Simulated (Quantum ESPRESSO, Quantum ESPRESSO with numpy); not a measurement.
**MgO2: polar coupling, polarons and model mobilities**

Wanted: Fröhlich constants, polaron energies and a first estimate of mobilities in MgO2. The cell was relaxed beforehand at this level; its volume lies 3.6 % under that of the starting entry.

Method: DFT PBEsol, scalar-relativistic, plane waves, PseudoDojo stringent norm-conserving pseudopotentials, in Quantum ESPRESSO 7.5.

### 1. Starting point

Symmetry: R-3m, No. 166, trigonal system. Conventional cell: a = 3.169 Å, b = 3.169 Å, c = 10.370 Å, α = 90.00°, β = 90.00°, γ = 120.00°. Nearest to Mg lie 6 O at 2.08 Å. Nearest to O lie 1 O at 1.47 Å and 3 Mg at 2.08 Å. Farther neighbours and most contacts between anions are not listed.

### 2. Ground state

The self-consistent density of the unstrained cell, on which its band runs build.

File scf.in:

```
 &control
    calculation='scf',
    prefix='x',
    outdir='./tmp',
    pseudo_dir='./pseudo',
    tprnfor=.true.,
    tstress=.true.,
 /
 &system
    ibrav=0,
    nat=3,
    ntyp=2,
    ecutwfc=92.0,
    occupations='fixed',
    nbnd=13,
 /
 &electrons
    conv_thr=1.0d-12,
    mixing_beta=0.7,
    electron_maxstep=100,
 /
ATOMIC_SPECIES
 Mg     24.3050  Mg.upf
 O      15.9990  O.upf
CELL_PARAMETERS angstrom
     1.584393517    0.914750024    3.456714107
    -1.584393517    0.914750024    3.456714107
     0.000000000   -1.829500047    3.456714107
ATOMIC_POSITIONS crystal
 Mg     0.000000000   0.000000000   0.000000000
 O      0.429122485   0.429122485   0.429122485
 O      0.570877515   0.570877515   0.570877515
K_POINTS automatic
 9 9 9 0 0 0
```

Run with:

```sh
OMP_NUM_THREADS=1 mpirun -n 4 pw.x -nk 4 -in scf.in > scf.out
```

What it wrote:

```text
Program PWSCF v.7.5

     This program is part of the open-source Quantum ESPRESSO suite
     for quantum simulation of materials; please cite
         "P. Giannozzi et al., J. Phys.:Condens. Matter 21 395502 (2009);
         "P. Giannozzi et al., J. Phys.:Condens. Matter 29 465901 (2017);
         "P. Giannozzi et al., J. Chem. Phys. 152 154105 (2020);
     in publications or presentations arising from this work. More details at

     Message from routine setup:
[...]
Total force =     0.000020     Total SCF correction =     0.000002

     Computing stress (Cartesian axis) and pressure

          total   stress  (Ry/bohr**3)                   (kbar)     P=       -0.05
  -0.00000049   0.00000000   0.00000000           -0.07        0.00        0.00
   0.00000000  -0.00000049   0.00000000            0.00       -0.07        0.00
  -0.00000000   0.00000000  -0.00000014           -0.00        0.00       -0.02

     Writing all to output data dir ./tmp/x.save/ :
     XML data file, charge density, pseudopotentials, collected wavefunctions

   JOB DONE.
[key lines of the parts left out:]
!    total energy              =    -184.65839844 Ry
convergence has been achieved in  10 iterations
```

Wall time 16 s (4 MPI ranks of Arm Neoverse V2, shared host); peak memory 0.08 GiB; 65 s of CPU time.

Numbers from this step:

```
free energy                  : -2512.4055 eV
energy per atom              : -837.4685 eV
volume per atom              : 10.02 Å³
pressure                     : -0.005333 GPa
gap on the ground-state mesh : 2.490 eV
```

At this level the gap is 2.49 eV on the k-mesh of the self-consistent run, which can miss the band edges.

### 3. Curvature at the band edges

Central differences along 13 directions give the curvature at each extremum. Two step lengths are used, which the caption names.

File bands.in:

```
 &control
  verbosity = 'high'
    calculation='bands',
    prefix='x',
    outdir='./tmp',
    pseudo_dir='./pseudo',
 /
 &system
  nbnd = 20
    ibrav=0,
    nat=3,
    ntyp=2,
    ecutwfc=92.0,
    occupations='fixed',
 /
 &electrons
  diago_full_acc = .true.
  diago_thr_init = 1.0d-9
    conv_thr=1.0d-12,
    mixing_beta=0.7,
    electron_maxstep=100,
 /
ATOMIC_SPECIES
 Mg     24.3050  Mg.upf
 O      15.9990  O.upf
CELL_PARAMETERS angstrom
     1.584393517    0.914750024    3.456714107
    -1.584393517    0.914750024    3.456714107
     0.000000000   -1.829500047    3.456714107
ATOMIC_POSITIONS crystal
 Mg     0.000000000   0.000000000   0.000000000
 O      0.429122485   0.429122485   0.429122485
 O      0.570877515   0.570877515   0.570877515
K_POINTS crystal
 106
  -0.500000000 -0.500000000 -0.500000000 1
  -0.489913438 -0.510086562 -0.500000000 1
  -0.494176520 -0.494176520 -0.511646959 1
  -0.477993875 -0.477993875 -0.477993875 1
  -0.488749901 -0.503014455 -0.508235644 1
  -0.496985545 -0.511250099 -0.491764356 1
  -0.477307043 -0.491571596 -0.484439319 1
  -0.508428404 -0.522692957 -0.515560681 1
      [... 98 more points cut here ...]
```

Run with:

```sh
OMP_NUM_THREADS=1 mpirun -n 4 pw.x -nk 4 -in bands.in > bands.out
```

What it wrote:

```text
[banner, memory and clock lines left out]
Program PWSCF v.7.5

     Atomic positions and unit cell read from directory:
     ./tmp/x.save/

     Message from routine setup:
     using ibrav=0 with symmetry is DISCOURAGED, use correct ibrav instead

     G-vector sticks info

     bravais-lattice index     =            0
     lattice parameter (alat)  =       7.3907  a.u.
     unit-cell volume          =     202.8508 (a.u.)^3
     number of atoms/cell      =            3
     number of atomic types    =            2
     number of electrons       =        22.00
[...]
23.8368  23.8656  24.2382  28.5735

          k =-0.0000 0.0249-0.5657 (  3002 PWs)   bands (ev):

[...]
23.8366  23.8659  24.2382  28.5735

          k =-0.0000-0.0000-0.5408 (  3002 PWs)   bands (ev):

[...]
23.8710  23.8710  24.1883  28.4956

     [... levels at further points cut ...]
          k = 0.0287-0.0287-0.5945 (  3005 PWs)   bands (ev):

   -66.3819 -33.3760 -33.3385 -33.3383 -14.3767  -9.4524   1.5829   2.6964
     2.7054   6.7152   6.7488   9.1970  11.6625  16.3798  20.9271  21.0547
    23.7948  23.8969  24.3201  28.5714

     XML data file, pseudopotentials, collected wavefunctions
```

It took 12 s on 4 MPI ranks; peak memory 0.08 GiB.

Numbers from this step:

- gap: 2.418 eV
- least direct gap at the extrema: 2.418 eV

Principal masses from central differences at 0.008 and 0.03 1/Å; none where several bands meet, where no mass tensor could be fitted or where the gap at the point is too small for a parabola; 0.04 and 0.08 1/Å away from Γ, extrapolated to zero step, since the plane-wave count jumps with k. Band extrema:

| band | point | k1 | k2 | k3 | valleys in the zone | degeneracy | E - E_VBM (eV) | direct gap there (eV) | m1 (m_e) | m2 (m_e) | m3 (m_e) | DOS mass of one valley (m_e) | conductivity mass (m_e) | non-parabolicity (1/eV) |
| --- | --- | --- | --- | --- | --- | --- | --- | --- | --- | --- | --- | --- | --- | --- |
| conduction | T | -0.5 | -0.5 | 0.5 | 1 | 1 | 2.418 | 2.418 | 0.714 | 0.95 | 0.95 | 0.864 | 0.856 | - |
| valence | T | -0.5 | -0.5 | 0.5 | 1 | 2 | 0 | 2.418 | - | - | - | - | - | - |

The refined gap is 2.418 eV, 72 meV under the value on the ground-state mesh, which misses an extremum.

### 4. Deformation potentials

Levels of different cells share no zero. Differences between bands need none; single edges are taken against the potential at the nuclei and a deep semicore band.

This step: DFT PBEsol, scalar-relativistic, plane waves, PseudoDojo stringent norm-conserving pseudopotentials (Quantum ESPRESSO with numpy post-processing).

This step gave:

```
modulus for uniform scaling (Voigt)     : 134.7 GPa
conduction volume potential             : -1.475 eV, from the deepest semicore band
valence volume potential                : 3.327 eV, from the deepest semicore band
longitudinal constants                  : 191.8, 191.8, 374 GPa, along x, y and z of the run's Cartesian frame, ions relaxed
effective acoustic potentials           : 6.93, 3.92 eV, electrons and holes, as the scattering model takes them: the volume part, with a shear part where a uniaxial potential or b and d were obtained; below cubic symmetry the r.m.s. over the strain directions that were run, each counted once
bulk modulus                            : 127.8 GPa
volume deformation potential of the gap : -4.802 eV, dE_gap/dlnV
pressure coefficient of the gap         : 24.9 meV/GPa
```

Central differences at +-0.01; hydro per unit volume strain; mean over a degenerate set; potential at the nuclei: smooth potential under a Gaussian of 0.2 Å, mean over atoms; neither reference gives absolute potentials. Deformation, by row:

```
strain        band  point  kx (Å⁻¹)  ky (Å⁻¹)  kz (Å⁻¹)  dE/d(strain), from the electrostatic potential at the nuclei (eV)  the same from the deepest semicore band (eV)  lowest branch less the mean (eV)  highest branch less the mean (eV)
 hydro  conduction      T         0         0    -0.909                                                             -4.293                                        -1.475                                 -                                  -
 hydro     valence      T         0         0    -0.909                                                              0.508                                         3.327                                 0                                  0
    xx  conduction      T         0         0    -0.909                                                             -0.526                                           2.5                                 -                                  -
    xx     valence      T         0         0    -0.909                                                              0.241                                         3.266                            -2.874                              2.874
    zz  conduction      T         0         0    -0.909                                                             -11.88                                        -9.471                                 -                                  -
    zz     valence      T         0         0    -0.909                                                              1.023                                         3.428                                 0                                  0
```

One per cent more volume, by uniform scaling, moves the gap of 2.42 eV by -48 meV.

### 5. Linear response at Γ

The response to fields and displacements at Γ gives ε∞, the Born charges and the optical modes.

This step: DFT PBEsol, scalar-relativistic, plane waves, PseudoDojo stringent norm-conserving pseudopotentials (Quantum ESPRESSO 7.5).

File ph.in:

```
phonons
 &inputph
    prefix='x',
    outdir='./tmp',
    fildyn='g.dyn',
    tr2_ph=1.0d-16,
    epsil=.true.,
 /
0.000000000 0.000000000 0.000000000
```

scf.in is that of step 2.

Run with:

```sh
OMP_NUM_THREADS=1 mpirun -n 4 ph.x -nk 4 -in ph.in > ph.out
```

What it wrote:

```text
[banner, memory and clock lines left out]
Program PHONON v.7.5

     ./tmp/x.save/

     IMPORTANT: XC functional enforced from input :
     Exchange-correlation= PBESOL
                           (   1   4  10   8   0   0   0)
     Any further DFT definition will be discarded
     Please, verify this is what you really want

     G-vector sticks info

     Reading collected, re-writing distributed wavefunctions in ./tmp/

     Number and degeneracy of irreps per q-point
       N         xq(1)         xq(2)         xq(3)   N irreps
[...]
freq (    8) =      12.257262 [THz] =     408.858259 [cm-1]
     freq (    9) =      28.323454 [THz] =     944.768746 [cm-1]
 **************************************************************************

     Mode symmetry, D_3d (-3m)  point group:

     freq (   1-   2) =        -13.1  [cm-1]   --> E_u  L_3'       I
     freq (   3-   3) =         20.6  [cm-1]   --> A_2u L_2'       I
     freq (   4-   5) =        304.0  [cm-1]   --> E_g  L_3        R
     freq (   6-   6) =        376.8  [cm-1]   --> A_2u L_2'       I
     freq (   7-   8) =        408.9  [cm-1]   --> E_u  L_3'       I
     freq (   9-   9) =        944.8  [cm-1]   --> A_1g L_1        R
```

It took 8.6 min on 4 MPI ranks; peak memory 0.14 GiB; 34 min of CPU time.

ε∞:

```
2.82 0.00 0.00
0.00 2.82 0.00
0.00 0.00 4.06
```

Born charge (rows field, columns displacement), before the sum rule (e), principal values of the symmetric part by kind of site:

```
atom  atoms with these values    low  middle   high   mean
 Mg1                        1   2.03    2.03   2.07   2.04
  O2                        2  -1.03   -1.01  -1.01  -1.02
```

In full for O2:

```
-1.01  0.00  0.00
 0.00 -1.01  0.00
 0.00  0.00 -1.03
```

Normalised displacements of the dynamical-matrix file; no sum rule. Modes at Γ, with each element's share of the kinetic energy (negative means imaginary):

```
mode  frequency (cm⁻¹)     symmetry  Mg %  O %
   1             -13.1   E_u L_3' I    43   57
   2             -13.1   E_u L_3' I    43   57
   3              20.6  A_2u L_2' I    43   57
   4             304.0    E_g L_3 R     0  100
   5             304.0    E_g L_3 R     0  100
   6             376.8  A_2u L_2' I    57   43
   7             408.9   E_u L_3' I    57   43
   8             408.9   E_u L_3' I    57   43
   9             944.8   A_1g L_1 R     0  100
```

Displacements in mode 2 (-13.1 cm⁻¹), the largest set to 1:
```
Mg1  0.00 -1.00  0.00
O2   0.00 -1.00  0.00
O3   0.00 -1.00  0.00
```

Displacements in mode 3 (20.6 cm⁻¹), the largest set to 1:
```
Mg1  0.00  0.00 -0.99
O2   0.00  0.00 -1.00
O3   0.00  0.00 -1.00
```

The three lowest modes stand at up to 21 cm⁻¹ in size, where pure translations would give zero.

### 6. dynmat.x

The dynamical matrix is diagonalised with the sum rule, and the modes' dipoles give the ionic part of the static constant.

File dynmat.in:

```
 &input
    fildyn='g.dyn',
    asr='simple',
    fileig='dynmat.eig',
    lperm=.true.,
 /
```

Run with:

```sh
dynmat.x -in dynmat.in > dynmat.out
```

What it wrote:

```text
[banner, memory and clock lines left out]
Program DYNMAT v.7.5

     Reading Dynamical Matrix from file g.dyn
     ...Force constants read
     ...epsilon and Z* read
     A direction for q was not specified:TO-LO splitting will be absent

     Polarizability (A^3 units)
     multiply by 0.573276 for Clausius-Mossotti correction
         4.352596   -0.000000    0.000000
        -0.000000    4.352596   -0.000000
         0.000000   -0.000000    7.319750

     IR activities are in (D/A)^2/amu units

# mode   [cm-1]    [THz]      IR
    1     -0.00   -0.0000    0.0000
[...]
... with zone-center polar mode contributions
[...]
0.000000    5.725224    0.000000
         0.000000    0.000000    7.641438

00    -0.000000   0.000000   )
 (  0.022294   0.000000     0.517076   0.000000     0.000000   0.000000   )
 (  0.022294   0.000000     0.517076   0.000000     0.000000   0.000000   )
     freq (    9) =      28.324691 [THz] =     944.809980 [cm-1]
 (  0.000000   0.000000     0.000000   0.000000    -0.000000   0.000000   )
 (  0.000000   0.000000     0.000000   0.000000    -0.707107   0.000000   )
 ( -0.000000   0.000000    -0.000000   0.000000     0.707107   0.000000   )
 **************************************************************************
```

Elapsed: 0.45 s, on 1 thread; peak memory 0.14 GiB.

Unit eigenvectors of the mass-weighted matrix after the sum rule; no LO-TO term. Modes at Γ, with each element's share of the kinetic energy:

| mode | frequency (cm⁻¹) | symmetry | Mg % | O % |
| --- | --- | --- | --- | --- |
| 1 | 0.0 | E_u L_3' I | 43 | 57 |
| 2 | 0.0 | E_u L_3' I | 43 | 57 |
| 3 | 0.0 | A_2u L_2' I | 43 | 57 |
| 4 | 303.9 | E_g L_3 R | 0 | 100 |
| 5 | 303.9 | E_g L_3 R | 0 | 100 |
| 6 | 376.0 | A_2u L_2' I | 57 | 43 |
| 7 | 409.1 | E_u L_3' I | 57 | 43 |
| 8 | 409.1 | E_u L_3' I | 57 | 43 |
| 9 | 944.8 | A_1g L_1 R | 0 | 100 |

Displacements in mode 5 (303.9 cm⁻¹), the largest set to 1:
```
Mg1  0.00  0.00  0.00
O2   0.13  1.00  0.00
O3  -0.13 -1.00  0.00
```

Displacements in mode 6 (376.0 cm⁻¹), the largest set to 1:
```
Mg1  0.00  0.00  1.00
O2   0.00  0.00 -0.76
O3   0.00  0.00 -0.76
```

Each mode apart, no LO-TO term. Lines of the infrared spectrum (strongest = 100):

```csv
position (cm⁻¹),lines merged,label,"IR intensity, relative"
304,2,E_g L_3 R,0.0
376,1,A_2u L_2' I,52
409,2,E_u L_3' I,100
945,1,A_1g L_1 R,0.0
```

ε₀ (ions relaxed, fixed cell):

```
5.73 0.00 0.00
0.00 5.73 0.00
0.00 0.00 7.64
```

The highest mode in this list at Γ, 944.8 cm⁻¹, is mostly motion of O (100 % of the kinetic energy). The infrared spectrum is led by the line at 409 cm⁻¹ (E_u L_3' I), followed by 376 (A_2u L_2' I).

### 7. Zone-centre modes with the field of longitudinal waves

File dynmat.in:

```
 &input
    fildyn='g.dyn',
    asr='simple',
    fileig='dynmat.eig',
    q(1)=1.0,
    q(2)=0.0,
    q(3)=0.0,
 /
```

Run with:

```sh
dynmat.x -in dynmat.in > dynmat.out
```

What it wrote:

```text
[banner, memory and clock lines left out]
Program DYNMAT v.7.5

     Reading Dynamical Matrix from file g.dyn
     ...Force constants read
     ...epsilon and Z* read

     Polarizability (A^3 units)
     multiply by 0.573276 for Clausius-Mossotti correction
         4.352596   -0.000000    0.000000
        -0.000000    4.352596   -0.000000
         0.000000   -0.000000    7.319750

     IR activities are in (D/A)^2/amu units

# mode   [cm-1]    [THz]      IR
    1     -0.00   -0.0000    0.0000
    2     -0.00   -0.0000    0.0000
    3      0.00    0.0000    0.0000
[...]
freq (    7) =      12.265746 [THz] =     409.141261 [cm-1]
 ( -0.000000   0.000000     0.681374   0.000000    -0.000000   0.000000   )
 ( -0.000000   0.000000    -0.517557   0.000000     0.000000   0.000000   )
 (  0.000000   0.000000    -0.517557   0.000000     0.000000   0.000000   )
     freq (    8) =      17.478162 [THz] =     583.008742 [cm-1]
[...]
freq (    9) =      28.324691 [THz] =     944.809980 [cm-1]
[...]
( -0.000000   0.000000    -0.000000   0.000000    -0.707107   0.000000   )
 ( -0.000000   0.000000     0.000000   0.000000     0.707107   0.000000   )
 **************************************************************************
```

The job ended after 0.45 s (1 thread; peak memory 0.14 GiB).

(Continued in part 2 of 2.)

[Launcher and loader lines and one remark on files are left out of these logs.]

[Logs are printed without paths, hosts, clocks, repeated set-up lines and the standing remarks that a program may print on its own settings, such as how far it seeks lower states.]

[Hosts, paths, dates, database ids (printed as entryN), source tags and the programs' standing remarks are cut or masked in the printed files.]
